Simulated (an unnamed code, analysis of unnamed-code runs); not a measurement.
# KPF6 (R-3): the host for defect calculations, part 3 of 4

Aim: the runs on the perfect crystal KPF6 (R-3) that a defect calculation needs first.

unnamed code; plane-wave PAW DFT, PBEsol; relaxation of the host's cell and atoms; PAW set soft_1 (the session's first sound run).

So far. Step 3 (Dielectric tensors of the host): The principal values of the electronic dielectric tensor are 1.89, 1.89 and 1.92. The principal values of the static dielectric tensor are 5.15, 7.50 and 7.50.

### 6. Defect free supercell relaxed from its symmetric sites

This cell, the one that will hold the defects, is built from the relaxed host. Its coarser k-points can move the atoms a little, so it is relaxed from the symmetric sites, as the reference for the test of stability.

This step: plane-wave PAW DFT, PBEsol; relaxation of the defect-free supercell from its symmetric sites; PAW set soft_1 (unnamed code).

The input, pristine.symmetric/input.yaml:

```yaml
crystal:
  lattice:
    - [7.2998080818, 4.214546161, 4.715862171]
    - [-7.2998080818, 4.214546161, 4.715862171]
    - [0.0, -8.4290923221, 4.715862171]
  atoms:
    - { symbol: K, position: [0.25, 0.25, 0.25] }
    - { symbol: P, position: [0.0, 0.0, 0.0] }
    - { symbol: F, position: [0.1244320694, 0.4624187364, 0.1136652218] }
    - { symbol: F, position: [0.1136652218, 0.1244320694, 0.4624187364] }
    - { symbol: F, position: [0.0375812636, 0.3863347782, 0.3755679306] }
    - { symbol: F, position: [0.3863347782, 0.3755679306, 0.0375812636] }
    - { symbol: F, position: [0.3755679306, 0.0375812636, 0.3863347782] }
    - { symbol: F, position: [0.4624187364, 0.1136652218, 0.1244320694] }
    - { symbol: K, position: [0.25, 0.25, 0.75] }
    - { symbol: P, position: [0.0, 0.0, 0.5] }
    - { symbol: F, position: [0.1244320694, 0.4624187364, 0.6136652218] }
    - { symbol: F, position: [0.1136652218, 0.1244320694, 0.9624187364] }
    - { symbol: F, position: [0.0375812636, 0.3863347782, 0.8755679306] }
    - { symbol: F, position: [0.3863347782, 0.3755679306, 0.5375812636] }
    - { symbol: F, position: [0.3755679306, 0.0375812636, 0.8863347782] }
    - { symbol: F, position: [0.4624187364, 0.1136652218, 0.6244320694] }
    - { symbol: K, position: [0.25, 0.75, 0.25] }
    - { symbol: P, position: [0.0, 0.5, 0.0] }
    - { symbol: F, position: [0.1244320694, 0.9624187364, 0.1136652218] }
    - { symbol: F, position: [0.1136652218, 0.6244320694, 0.4624187364] }
    - { symbol: F, position: [0.0375812636, 0.8863347782, 0.3755679306] }
    - { symbol: F, position: [0.3863347782, 0.8755679306, 0.0375812636] }
    - { symbol: F, position: [0.3755679306, 0.5375812636, 0.3863347782] }
    - { symbol: F, position: [0.4624187364, 0.6136652218, 0.1244320694] }
    - { symbol: K, position: [0.25, 0.75, 0.75] }
    - { symbol: P, position: [0.0, 0.5, 0.5] }
    - { symbol: F, position: [0.1244320694, 0.9624187364, 0.6136652218] }
    - { symbol: F, position: [0.1136652218, 0.6244320694, 0.9624187364] }
    - { symbol: F, position: [0.0375812636, 0.8863347782, 0.8755679306] }
    - { symbol: F, position: [0.3863347782, 0.8755679306, 0.5375812636] }
    - { symbol: F, position: [0.3755679306, 0.5375812636, 0.8863347782] }
    - { symbol: F, position: [0.4624187364, 0.6136652218, 0.6244320694] }
    - { symbol: K, position: [0.75, 0.25, 0.25] }
    - { symbol: P, position: [0.5, 0.0, 0.0] }
    - { symbol: F, position: [0.6244320694, 0.4624187364, 0.1136652218] }
    - { symbol: F, position: [0.6136652218, 0.1244320694, 0.4624187364] }
    - { symbol: F, position: [0.5375812636, 0.3863347782, 0.3755679306] }
    - { symbol: F, position: [0.8863347782, 0.3755679306, 0.0375812636] }
    - { symbol: F, position: [0.8755679306, 0.0375812636, 0.3863347782] }
    - { symbol: F, position: [0.9624187364, 0.1136652218, 0.1244320694] }
    - { symbol: K, position: [0.75, 0.25, 0.75] }
    - { symbol: P, position: [0.5, 0.0, 0.5] }
    - { symbol: F, position: [0.6244320694, 0.4624187364, 0.6136652218] }
    - { symbol: F, position: [0.6136652218, 0.1244320694, 0.9624187364] }
    - { symbol: F, position: [0.5375812636, 0.3863347782, 0.8755679306] }
    - { symbol: F, position: [0.8863347782, 0.3755679306, 0.5375812636] }
    - { symbol: F, position: [0.8755679306, 0.0375812636, 0.8863347782] }
    - { symbol: F, position: [0.9624187364, 0.1136652218, 0.6244320694] }
    - { symbol: K, position: [0.75, 0.75, 0.25] }
    - { symbol: P, position: [0.5, 0.5, 0.0] }
    - { symbol: F, position: [0.6244320694, 0.9624187364, 0.1136652218] }
    - { symbol: F, position: [0.6136652218, 0.6244320694, 0.4624187364] }
    - { symbol: F, position: [0.5375812636, 0.8863347782, 0.3755679306] }
    - { symbol: F, position: [0.8863347782, 0.8755679306, 0.0375812636] }
    - { symbol: F, position: [0.8755679306, 0.5375812636, 0.3863347782] }
    - { symbol: F, position: [0.9624187364, 0.6136652218, 0.1244320694] }
    - { symbol: K, position: [0.75, 0.75, 0.75] }
    - { symbol: P, position: [0.5, 0.5, 0.5] }
    - { symbol: F, position: [0.6244320694, 0.9624187364, 0.6136652218] }
    - { symbol: F, position: [0.6136652218, 0.6244320694, 0.9624187364] }
    - { symbol: F, position: [0.5375812636, 0.8863347782, 0.8755679306] }
    - { symbol: F, position: [0.8863347782, 0.8755679306, 0.5375812636] }
    - { symbol: F, position: [0.8755679306, 0.5375812636, 0.8863347782] }
    - { symbol: F, position: [0.9624187364, 0.6136652218, 0.6244320694] }
basis:
  ecutwfc: 420
  xc_grid: 2
hamiltonian:
  xc: pbesol
  pseudopotentials: { kind: paw, paw: { folder: soft_1 }, xc_functional: pbe }
kpoints:
  mp_grid: { grid: [1, 1, 1] }
scf:
  occupations: { method: fermi_dirac, width: 0.01 }
  max_iter: 80
output:
  forces: true
relax:
  f_tol: 0.01
  max_steps: 60
  escape_saddle: false
checkpoint:
  write: "../pristine.symmetric.run"
  compress: false
  write_wavefunctions: false
  write_every: 100000
```

On the command line:

```
dft run input.yaml --threads 4 --pin off --max-ram 11304MiB --backend cpu --events-out ev --progress --plain --runs-dir out
```

Numbers of over 12 decimals in the logs are rounded to 6 here.

What it wrote:

```text
[...]
Crystal: 64 atoms, lattice volume = 870.512 Å³
Basis set: ecut = 420 eV, 16965 PW (Γ), exchange–correlation on 144×144×144 points (8 copies of the dense FFT grid, shifted against one another)
Bands: 288, of which v1, the nominal top of the filled ones, is band 224 counted from 1 (223 counted from 0)
Symmetry: 48 space group operations
[...]
k-points: 1
[...]
SCF iter   1: F=—  HF=-56546.224159 eV  |F-HF|=—  |Δ(HF+E_count)|=         —  Δρ=7.07e-2  dr2=6.10e1  ethr=3.10e-3  ⟨swp⟩=8.0  Hψ=1552  notcnv=0  defer=16
[...]
SCF iter   8: F=-56517.668768 eV  HF=-56517.668767 eV  |F-HF|=7.67e-7  |Δ(HF+E_count)|=   5.38e-5  Δρ=9.89e-6  dr2=6.88e-7  ethr=5.58e-10  ⟨swp⟩=4.0  Hψ=1017  notcnv=0
SCF 1 converged in 8 iterations: F = -56517.668768 eV  dr2 = 6.88e-7
[...]
relax step   1: F+E_penalty+E_count = -56517.66876763 eV  Δ(F+E_penalty+E_count) = +0.000e0 eV  max|allowed force component| = 5.469e-3 eV/Å  Δτ_max = 0.0000 Å  (8 SCF iters, dr2 threshold 2.50e-6 eV, accepted)
[...]
SCF iter   3: F=-56517.668768 eV  HF=-56517.668768 eV  |F-HF|=1.05e-8  |Δ(HF+E_count)|=   4.13e-7  Δρ=2.10e-6  dr2=3.15e-8  ethr=2.23e-11  ⟨swp⟩=3.0  Hψ=983  notcnv=0
SCF 2 converged in 3 iterations: F = -56517.668768 eV  dr2 = 3.15e-8
relax step   2: F+E_penalty+E_count = -56517.66876777 eV  Δ(F+E_penalty+E_count) = -1.422e-7 eV  max|allowed force component| = 5.480e-3 eV/Å  Δτ_max = 0.0000 Å  (3 SCF iters, accepted)
SCF converged after 3 iterations
Free energy (F): -56517.668768 eV
[...]
Internal energy: -56517.668768 eV  (E = F + TS)
E sigma→0 (E₀):  -56517.668768 eV
Fermi energy:    4.114396 eV
[...]
--- Forces (eV/Å), atoms counted from 1 ---
  atom   1  K      0.00000000     0.00000000    -0.00000000
  atom   2  P      0.00000000    -0.00000000     0.00000000
  atom   3  F     -0.00515484     0.00203111     0.00069753
  atom   4  F      0.00081843    -0.00547978     0.00069753
  atom   5  F     -0.00433641    -0.00344867    -0.00069753
  atom   6  F     -0.00081843     0.00547978    -0.00069753
  atom   7  F      0.00515484    -0.00203111    -0.00069753
  atom   8  F      0.00433641     0.00344867     0.00069753
  atom   9  K     -0.00000000     0.00000000    -0.00000000
  atom  10  P     -0.00000000    -0.00000000    -0.00000000
  atom  11  F     -0.00515484     0.00203111     0.00069753
  atom  12  F      0.00081843    -0.00547978     0.00069753
  atom  13  F     -0.00433641    -0.00344867    -0.00069753
  atom  14  F     -0.00081843     0.00547978    -0.00069753
  atom  15  F      0.00515484    -0.00203111    -0.00069753
  atom  16  F      0.00433641     0.00344867     0.00069753
  atom  17  K     -0.00000000     0.00000000     0.00000000
  atom  18  P     -0.00000000     0.00000000     0.00000000
  atom  19  F     -0.00515484     0.00203111     0.00069753
  atom  20  F      0.00081843    -0.00547978     0.00069753
  atom  21  F     -0.00433641    -0.00344867    -0.00069753
  atom  22  F     -0.00081843     0.00547978    -0.00069753
  atom  23  F      0.00515484    -0.00203111    -0.00069753
  atom  24  F      0.00433641     0.00344867     0.00069753
  atom  25  K      0.00000000     0.00000000    -0.00000000
  atom  26  P      0.00000000     0.00000000     0.00000000
  atom  27  F     -0.00515484     0.00203111     0.00069753
  atom  28  F      0.00081843    -0.00547978     0.00069753
  atom  29  F     -0.00433641    -0.00344867    -0.00069753
  atom  30  F     -0.00081843     0.00547978    -0.00069753
  atom  31  F      0.00515484    -0.00203111    -0.00069753
  atom  32  F      0.00433641     0.00344867     0.00069753
  atom  33  K      0.00000000     0.00000000     0.00000000
  atom  34  P     -0.00000000     0.00000000    -0.00000000
  atom  35  F     -0.00515484     0.00203111     0.00069753
  atom  36  F      0.00081843    -0.00547978     0.00069753
  atom  37  F     -0.00433641    -0.00344867    -0.00069753
  atom  38  F     -0.00081843     0.00547978    -0.00069753
  atom  39  F      0.00515484    -0.00203111    -0.00069753
  atom  40  F      0.00433641     0.00344867     0.00069753
[...]
atom  53  F     -0.00433641    -0.00344867    -0.00069753
  atom  54  F     -0.00081843     0.00547978    -0.00069753
  atom  55  F      0.00515484    -0.00203111    -0.00069753
  atom  56  F      0.00433641     0.00344867     0.00069753
  atom  57  K     -0.00000000    -0.00000000     0.00000000
  atom  58  P      0.00000000    -0.00000000    -0.00000000
  atom  59  F     -0.00515484     0.00203111     0.00069753
  atom  60  F      0.00081843    -0.00547978     0.00069753
  atom  61  F     -0.00433641    -0.00344867    -0.00069753
  atom  62  F     -0.00081843     0.00547978    -0.00069753
  atom  63  F      0.00515484    -0.00203111    -0.00069753
  atom  64  F      0.00433641     0.00344867     0.00069753
  max |Σ_I F_I| component: 1.13e-17 eV/Å
--- Relaxed structure (2 steps of the walk, 2 accepted, 0 SCFs on fresh bases) ---
  F+E_penalty+E_count = -56517.66876777 eV   max|allowed force component| = 5.480e-3 eV/Å
  atoms:
    - { symbol: K, position: [0.25, 0.25, 0.25] }
    - { symbol: P, position: [0.0, 0.0, 0.0] }
    - { symbol: F, position: [0.124432, 0.4624187364, 0.1136652218] }
    - { symbol: F, position: [0.113665, 0.124432, 0.4624187364] }
    - { symbol: F, position: [0.037581, 0.3863347782, 0.3755679306] }
    - { symbol: F, position: [0.386335, 0.375568, 0.037581] }
    - { symbol: F, position: [0.375568, 0.037581, 0.386335] }
    - { symbol: F, position: [0.4624187364, 0.113665, 0.124432] }
    - { symbol: K, position: [0.250000, 0.250000, 0.75] }
    - { symbol: P, position: [0.0, 0.0, 0.5] }
    - { symbol: F, position: [0.124432, 0.4624187364, 0.6136652218] }
    - { symbol: F, position: [0.113665, 0.124432, 0.962419] }
    - { symbol: F, position: [0.037581, 0.3863347782, 0.8755679306] }
    - { symbol: F, position: [0.386335, 0.375568, 0.5375812636] }
    - { symbol: F, position: [0.375568, 0.037581, 0.8863347782] }
    - { symbol: F, position: [0.4624187364, 0.1136652218, 0.624432] }
    - { symbol: K, position: [0.250000, 0.75, 0.250000] }
    - { symbol: P, position: [5.551115123125783e-17, 0.5, 2.7755575615628914e-17] }
    - { symbol: F, position: [0.124432, 0.962419, 0.1136652218] }
    - { symbol: F, position: [0.113665, 0.6244320694, 0.4624187364] }
    - { symbol: F, position: [0.037581, 0.8863347782, 0.375568] }
    - { symbol: F, position: [0.386335, 0.8755679306, 0.037581] }
    - { symbol: F, position: [0.375568, 0.5375812636, 0.3863347782] }
    - { symbol: F, position: [0.462419, 0.6136652218, 0.124432] }
    - { symbol: K, position: [0.250000, 0.75, 0.75] }
    - { symbol: P, position: [5.551115123125783e-17, 0.5, 0.5] }
    - { symbol: F, position: [0.124432, 0.962419, 0.6136652218] }
    - { symbol: F, position: [0.113665, 0.624432, 0.9624187364] }
    - { symbol: F, position: [0.037581, 0.886335, 0.875568] }
    - { symbol: F, position: [0.386335, 0.8755679306, 0.5375812636] }
    - { symbol: F, position: [0.375568, 0.5375812636, 0.8863347782] }
    - { symbol: F, position: [0.4624187364, 0.6136652218, 0.624432] }
    - { symbol: K, position: [0.75, 0.250000, 0.250000] }
    - { symbol: P, position: [0.5, 5.551115123125783e-17, 2.7755575615628914e-17] }
    - { symbol: F, position: [0.6244320694, 0.462419, 0.113665] }
    - { symbol: F, position: [0.6136652218, 0.124432, 0.4624187364] }
    - { symbol: F, position: [0.5375812636, 0.386335, 0.375568] }
    - { symbol: F, position: [0.8863347782, 0.375568, 0.037581] }
    - { symbol: F, position: [0.8755679306, 0.037581, 0.386335] }
    - { symbol: F, position: [0.962419, 0.113665, 0.124432] }
    - { symbol: K, position: [0.75, 0.250000, 0.75] }
    - { symbol: P, position: [0.5, 5.551115123125783e-17, 0.5] }
    - { symbol: F, position: [0.624432, 0.462419, 0.6136652218] }
    - { symbol: F, position: [0.6136652218, 0.124432, 0.9624187364] }
    - { symbol: F, position: [0.537581, 0.386335, 0.875568] }
    - { symbol: F, position: [0.8863347782, 0.375568, 0.5375812636] }
    - { symbol: F, position: [0.8755679306, 0.037581, 0.8863347782] }
    - { symbol: F, position: [0.9624187364, 0.113665, 0.624432] }
    - { symbol: K, position: [0.750000, 0.750000, 0.250000] }
    - { symbol: P, position: [0.5, 0.5, 5.551115123125783e-17] }
    - { symbol: F, position: [0.624432, 0.9624187364, 0.1136652218] }
    - { symbol: F, position: [0.6136652218, 0.6244320694, 0.4624187364] }
    - { symbol: F, position: [0.537581, 0.886335, 0.375568] }
    - { symbol: F, position: [0.8863347782, 0.875568, 0.037581] }
    - { symbol: F, position: [0.875568, 0.537581, 0.386335] }
    - { symbol: F, position: [0.962419, 0.613665, 0.124432] }
    - { symbol: K, position: [0.750000, 0.750000, 0.750000] }
    - { symbol: P, position: [0.5, 0.5, 0.5] }
    - { symbol: F, position: [0.624432, 0.962419, 0.6136652218] }
    - { symbol: F, position: [0.613665, 0.6244320694, 0.962419] }
    - { symbol: F, position: [0.537581, 0.886335, 0.875568] }
    - { symbol: F, position: [0.8863347782, 0.875568, 0.537581] }
    - { symbol: F, position: [0.875568, 0.537581, 0.886335] }
    - { symbol: F, position: [0.9624187364, 0.6136652218, 0.624432] }
```

Elapsed: 9.9 s, on 4 threads of Arm Neoverse V1, shared host; peak memory 1 GiB.

Hardly anything moved in the relaxation; the energy changed by under 0.2 meV an atom.

(Continued in part 4 of 4.)

[Logs are printed without paths, hosts, clocks, repeated set-up lines and the standing remarks that a program may print on its own settings, such as how far it seeks lower states.]

[Hosts, paths, dates, database ids (printed as entryN), source tags and the programs' standing remarks are cut or masked in the printed files.]

[Runs of the host that timed out are not shown.]

[For some hosts the program warned that the k-mesh of the response run may be too coarse for force constants and the static dielectric constant; such warnings are not always shown.]
